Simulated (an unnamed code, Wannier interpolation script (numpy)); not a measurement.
# LaSe: Hall response under strain

How sensitive is the Hall response of LaSe to the lattice?

Method: PBEsol, plane waves, spinors with spin–orbit coupling; Wannier interpolation on the unnamed code's states.

This is a report of a sequence of runs, with most program output left out.

### Step 1. The starting structure

Symmetry: Fm-3m, No. 225, cubic system. The conventional cell has a = 6.060 Å, b = 6.060 Å, c = 6.060 Å, α = 90.00°, β = 90.00°, γ = 90.00°. La has 6 Se at 3.03 Å nearest. Nearest to Se lie 6 La at 3.03 Å. Farther neighbours and most contacts between anions are not listed.

Structure file:

```cif
data_structure
_symmetry_space_group_name_H-M 'P 1'
_symmetry_Int_Tables_number 1
_cell_length_a 4.2851
_cell_length_b 4.2851
_cell_length_c 4.2851
_cell_angle_alpha 60.000
_cell_angle_beta 60.000
_cell_angle_gamma 60.000
_cell_volume 55.64
loop_
_atom_site_label
_atom_site_type_symbol
_atom_site_fract_x
_atom_site_fract_y
_atom_site_fract_z
_atom_site_occupancy
La1 La 0.00000 0.00000 0.00000 1
Se2 Se 0.50000 0.50000 0.50000 1
```

The cell is taken from the Crystallography Open Database. 

### Step 2. SCF on spinors, the unnamed code

A spin Hall current needs spin–orbit coupling here, so the states are spinors from the start. The run fixes the density and the energy scale for the windows of the Wannier step. A path through the zone is solved too, as a test for the model.

The input, input.yaml:

```yaml
crystal:
  lattice:
    - [0.0, 3.03, 3.03]
    - [3.03, 0.0, 3.03]
    - [3.03, 3.03, 0.0]
  atoms:
    - { symbol: La, position: [0.0, 0.0, 0.0] }
    - { symbol: Se, position: [0.5, 0.5, 0.5] }
kpoints:
  mp_grid: { grid: [6, 6, 6] }
  band_path:
    path:
      - [0.0, 0.0, 0.0]
      - [0.5, 0.0, 0.5]
      - [0.625, 0.25, 0.625]
      - [0.375, 0.375, 0.75]
      - [0.0, 0.0, 0.0]
      - [0.5, 0.5, 0.5]
    npoints: 15
scf:
  occupations: { method: fermi_dirac, width: 0.05 }
  n_extra_bands: 27
  max_iter: 120
hamiltonian:
  xc: pbesol
magnetization:
  noncollinear: true
  spin_orbit: true
output:
  write_bands: true
  eigenvalues: true
checkpoint:
  write: ck
```

Command:

```sh
> dft run input.yaml --threads 4 --pin off --max-ram 9216MiB --backend cpu --events-out ev --progress --plain --runs-dir out
```

Run time: 7.9 s. Hardware: 4 threads of Intel Xeon Platinum 8488C (Sapphire Rapids), shared host; peak memory 0.69 GiB.

Read from the output:

```
Fermi energy : 12.12 eV
```

The run, held to time reversal, converged; its Fermi energy lies at 12.12 eV on this program's zero.

### Step 3. Wannier functions

The dense sums are done on a tight-binding model made from this coarse mesh. The frozen window covers the Fermi energy, where the model has to be best; the outer window reaches high to give the trial orbitals states to project on.

Trial orbitals: La 6s, La 5d, La 4f, Se 4s and Se 4p (34 spinor functions). The windows are counted from the Fermi energy of the run before: outer to 12.2 eV above it, frozen to 1.9 eV.

input.yaml, the sections that differ from step 2:

```yaml
kpoints:
  mp_grid: { grid: [6, 6, 6] }
checkpoint:
  read: ck
output:
  wannier:
    kmesh: [4, 4, 4]
    projections:
      - { species: La, l: s, shell: 6 }
      - { species: La, l: d, shell: 5 }
      - { species: La, l: f, shell: 4 }
      - { species: Se, l: s, shell: 4 }
      - { species: Se, l: p, shell: 4 }
    seedname: w
    disentanglement:
      window: [-2.23, 24.27]
      frozen_window: [-2.23, 14.01]
      conv_tol: 1.0e-07
      mix: 1.0
    minimise: true
    conv_tol: 1.0e-05
    max_iter: 1500
    write_tb: true
# crystal, scf, hamiltonian, magnetization: as in step 2
```

The job ended after 15 s (4 threads; peak memory 0.72 GiB).

Numbers from this step:

* gauge-invariant spread: 42.39 Å²
* total spread: 50.12 Å²
* line searches of the spread: 54
* subspace iterations: 22
* mean miss of frozen states between mesh points: 0.003571 eV

### Step 4. Berry-phase sums

Now the model is summed over the zone. Several meshes show the convergence; the finer ones use the symmetry of the state to skip equivalent points.

A script picks the subspace from the projections, lowers the spread by a short descent, and takes spin and orbital operators from the orthonormalised projections. Pairs of states closer than 0.02 eV are damped in the spin and orbital sums (the key broadening serves the optics alone). Meshes are rounded to multiples of the Wannier mesh, and the results are averaged over the point group, which imposes its zeros and equalities. The tops of the windows are set anew from the energies on the Wannier mesh. 

The input, berry.in:

```
seed = w
model = projections
fermi_energy = 12.12169
temperature = 300
threads = 4
electrons = 9
meshes = 28 28 28  60 60 60  88 88 88
reduce_mesh = true
outer_window = -2.23 23.83
frozen_window = -2.23 14.26
subspace_iterations = 15
spread_steps = 150
start = atomic
broadening = 0.1
bands_file = bands.tsv
path = 0 0 0  0.5 0 0.5  0.625 0.25 0.625  0.375 0.375 0.75  0 0 0  0.5 0.5 0.5
check_window = 1.5
```

Command:

```sh
> python berry.py berry.in
```

Elapsed: 61 s, on 4 threads; peak memory 0.34 GiB.

The model misses the run's bands near the Fermi energy by more than 50 meV r.m.s. or 400 meV, so its sums are not taken as properties.

Numbers from this step:

```
least singular value of the projections            : 0.3176
miss along the path near the Fermi energy, r.m.s.  : 0.05176 eV
miss along the path near the Fermi energy, largest : 0.2056 eV
```

### Step 5. The state with spin–orbit coupling, the unnamed code

The cell is changed (axial strain -0.040, counted from the unstrained cell), and the chain is run anew.

The cell differs from the one that the last finished run ended in (a 4.285 → 4.246 Å, b 4.285 → 4.246 Å, c 4.285 → 4.373 Å, α 60.0 → 59.0°, β 60.0 → 59.0°, γ 60.0 → 62.0°).

input.yaml, the sections that differ from step 3:

```yaml
crystal:
  lattice:
    - [0.0, 3.0924808, 2.9088]
    - [3.0924808, 0.0, 2.9088]
    - [3.0924808, 3.0924808, 0.0]
  atoms:
    - { symbol: La, position: [0.0, 0.0, 0.0] }
    - { symbol: Se, position: [0.5, 0.5, 0.5] }
kpoints:
  mp_grid: { grid: [6, 6, 6] }
  band_path:
    path:
      - [0.0, 0.0, 0.0]
      - [0.0, 0.5, 0.5]
      - [0.25, 0.75, 0.5]
      - [0.0, 0.5, 0.0]
      - [0.0, 0.0, 0.0]
      - [0.5, 0.5, 0.0]
    npoints: 15
output:
  write_bands: true
  eigenvalues: true
checkpoint:
  write: ck
# scf, hamiltonian, magnetization: as in step 3
```

Command:

```sh
> dft run input.yaml --threads 4 --pin off --max-ram 9216MiB --backend cpu --events-out ev --progress --plain --runs-dir out
```

Elapsed: 8.8 s, on 4 threads; peak memory 0.72 GiB; 32 s of CPU time.

Numbers from this step:

```
Fermi energy : 12.09 eV
```

The run, held to time reversal, converged; its Fermi energy lies at 12.09 eV on this program's zero.

### Step 6. Wannier functions

The Wannier step is made anew for this run.

Trial orbitals: La 6s, La 5d, La 4f, Se 4s and Se 4p (34 spinor functions). The windows are counted from the Fermi energy of the run before: outer to 13.0 eV above it, frozen to 2.0 eV.

input.yaml, the sections that differ from step 5:

```yaml
kpoints:
  mp_grid: { grid: [6, 6, 6] }
checkpoint:
  read: ck
output:
  wannier:
    kmesh: [4, 4, 4]
    projections:
      - { species: La, l: s, shell: 6 }
      - { species: La, l: d, shell: 5 }
      - { species: La, l: f, shell: 4 }
      - { species: Se, l: s, shell: 4 }
      - { species: Se, l: p, shell: 4 }
    seedname: w
    disentanglement:
      window: [-2.24, 25.13]
      frozen_window: [-2.24, 14.1]
      conv_tol: 1.0e-07
      mix: 0.5
    minimise: true
    conv_tol: 1.0e-05
    max_iter: 1500
    write_tb: true
# crystal, scf, hamiltonian, magnetization: as in step 5
```

Wall time 18 s (4 threads); peak memory 0.76 GiB; 55 s of CPU time.

This step gave:

| Item | Value |
| --- | --- |
| gauge-invariant spread | 41.83 Å² |
| total spread | 49.49 Å² |
| line searches of the spread | 63 |
| subspace iterations | 22 |
| mean miss of frozen states between mesh points | 0.006610 eV |

### Step 7. Berry-phase sums

The script again builds its own model from the overlaps and sums it.

The input, berry.in:

```
seed = w
model = projections
fermi_energy = 12.08753
temperature = 300
threads = 4
electrons = 9
meshes = 20 20 20  40 40 40  60 60 60
reduce_mesh = true
outer_window = -2.24 24.17
frozen_window = -2.24 14.35
subspace_iterations = 15
spread_steps = 150
start = atomic
broadening = 0.2
bands_file = bands.tsv
path = 0 0 0  0 0.5 0.5  0.25 0.75 0.5  0 0.5 -0  0 0 0  0.5 0.5 0
check_window = 1.5
```

Command:

```sh
> python berry.py berry.in
```

The job ended after 41 s (4 threads; peak memory 0.33 GiB; 2.2 min of CPU time).

The model misses the run's bands near the Fermi energy by more than 50 meV r.m.s. or 400 meV, so its sums are not taken as properties.

This step gave:

```
least singular value of the projections            : 0.3153
miss along the path near the Fermi energy, r.m.s.  : 0.05966 eV
miss along the path near the Fermi energy, largest : 0.2758 eV
```

### Step 8. Self-consistent run, the unnamed code

The cell is changed (volume strain +0.060, counted from the unstrained cell), and the chain is run anew.

The cell differs from the one that the last finished run ended in (a 4.246 → 4.369 Å, b 4.246 → 4.369 Å, α 59.0 → 60.0°, β 59.0 → 60.0°, γ 62.0 → 60.0°; other edges change by under 0.2 %).

input.yaml, the sections that differ from step 6:

```yaml
crystal:
  lattice:
    - [0.0, 3.08942685, 3.08942685]
    - [3.08942685, 0.0, 3.08942685]
    - [3.08942685, 3.08942685, 0.0]
  atoms:
    - { symbol: La, position: [0.0, 0.0, 0.0] }
    - { symbol: Se, position: [0.5, 0.5, 0.5] }
kpoints:
  mp_grid: { grid: [6, 6, 6] }
  band_path:
    path:
      - [0.0, 0.0, 0.0]
      - [0.5, 0.0, 0.5]
      - [0.625, 0.25, 0.625]
      - [0.375, 0.375, 0.75]
      - [0.0, 0.0, 0.0]
      - [0.5, 0.5, 0.5]
    npoints: 15
output:
  write_bands: true
  eigenvalues: true
checkpoint:
  write: ck
# scf, hamiltonian, magnetization: as in step 6
```

Command:

```sh
> dft run input.yaml --threads 4 --pin off --max-ram 9216MiB --backend cpu --events-out ev --progress --plain --runs-dir out
```

Elapsed: 12 s, on 4 threads; peak memory 0.69 GiB.

Read from the output:

* Fermi energy: 11.36 eV

The run, held to time reversal, converged; its Fermi energy lies at 11.36 eV on this program's zero.

### Step 9. Overlaps and projections

Trial orbitals: La 6s, La 5d, La 4f, Se 4s and Se 4p (34 spinor functions). The windows are counted from the Fermi energy of the run before: outer to 11.7 eV above it, frozen to 1.6 eV.

input.yaml, the sections that differ from step 8:

```yaml
kpoints:
  mp_grid: { grid: [6, 6, 6] }
checkpoint:
  read: ck
output:
  wannier:
    kmesh: [4, 4, 4]
    projections:
      - { species: La, l: s, shell: 6 }
      - { species: La, l: d, shell: 5 }
      - { species: La, l: f, shell: 4 }
      - { species: Se, l: s, shell: 4 }
      - { species: Se, l: p, shell: 4 }
    seedname: w
    disentanglement: { window: [-2.88, 23.07], frozen_window: [-2.88, 12.97] }
# crystal, scf, hamiltonian, magnetization: as in step 8
```

The job ended after 11 s (4 threads; peak memory 0.73 GiB).

The run wrote the overlaps, projections and energies for the next step.

### Step 10. Sums over the zone

The input, berry.in:

```
seed = w
model = projections
fermi_energy = 11.36250
temperature = 300
threads = 4
electrons = 9
meshes = 28 28 28  60 60 60  88 88 88
reduce_mesh = true
outer_window = -2.88 22.59
frozen_window = -2.88 13.22
subspace_iterations = 15
spread_steps = 150
start = atomic
broadening = 0.1
bands_file = bands.tsv
path = 0 0 0  0.5 0 0.5  0.625 0.25 0.625  0.375 0.375 0.75  0 0 0  0.5 0.5 0.5
check_window = 1.5
```

Command:

```sh
> python berry.py berry.in
```

Elapsed: 76 s, on 4 threads; peak memory 0.34 GiB.

Counting electrons on the dense mesh moves the Fermi energy by -114 meV from the typed one; the mesh and smearing of the self-consistent run and the miss of the model all enter. All sums of the script use the moved value.

The model follows the run's bands within 1.5 eV of the Fermi energy to 39 meV r.m.s. and 198 meV at worst, inside the 50 and 400 meV that were set as limits.

On the meshes from coarse to fine the spin Hall component z:xy at 300 K reads -44, -44 and -44 (hbar/e) S/cm. The last step changes it by under 1 %, so at the Fermi energy the sum has settled for this model.

### Step 11. Outcome

| Item | Value |
| --- | --- |
| comparison | none obtained |

What this shows: Fewer than two runs gave values that stand (unstrained: the model missed its limits and axial strain -0.040: the model missed its limits), so the series gives no comparison.

[Logs and program files are shortened in this print: banners, set-up blocks, solver, clock and traceback lines can be left out without a mark of their own.]

[Logs are printed without paths, hosts, clocks, repeated set-up lines and the standing remarks that a program may print on its own settings, such as how far it seeks lower states.]

[Hosts, paths, dates, database ids (printed as entryN), source tags and the programs' standing remarks are cut or masked in the printed files.]

[Where a cell is said to come from a database of computed structures, the database is the Materials Project.]

[Lattice constants of own cells that a recipe calls measured were typed without a cited source.]
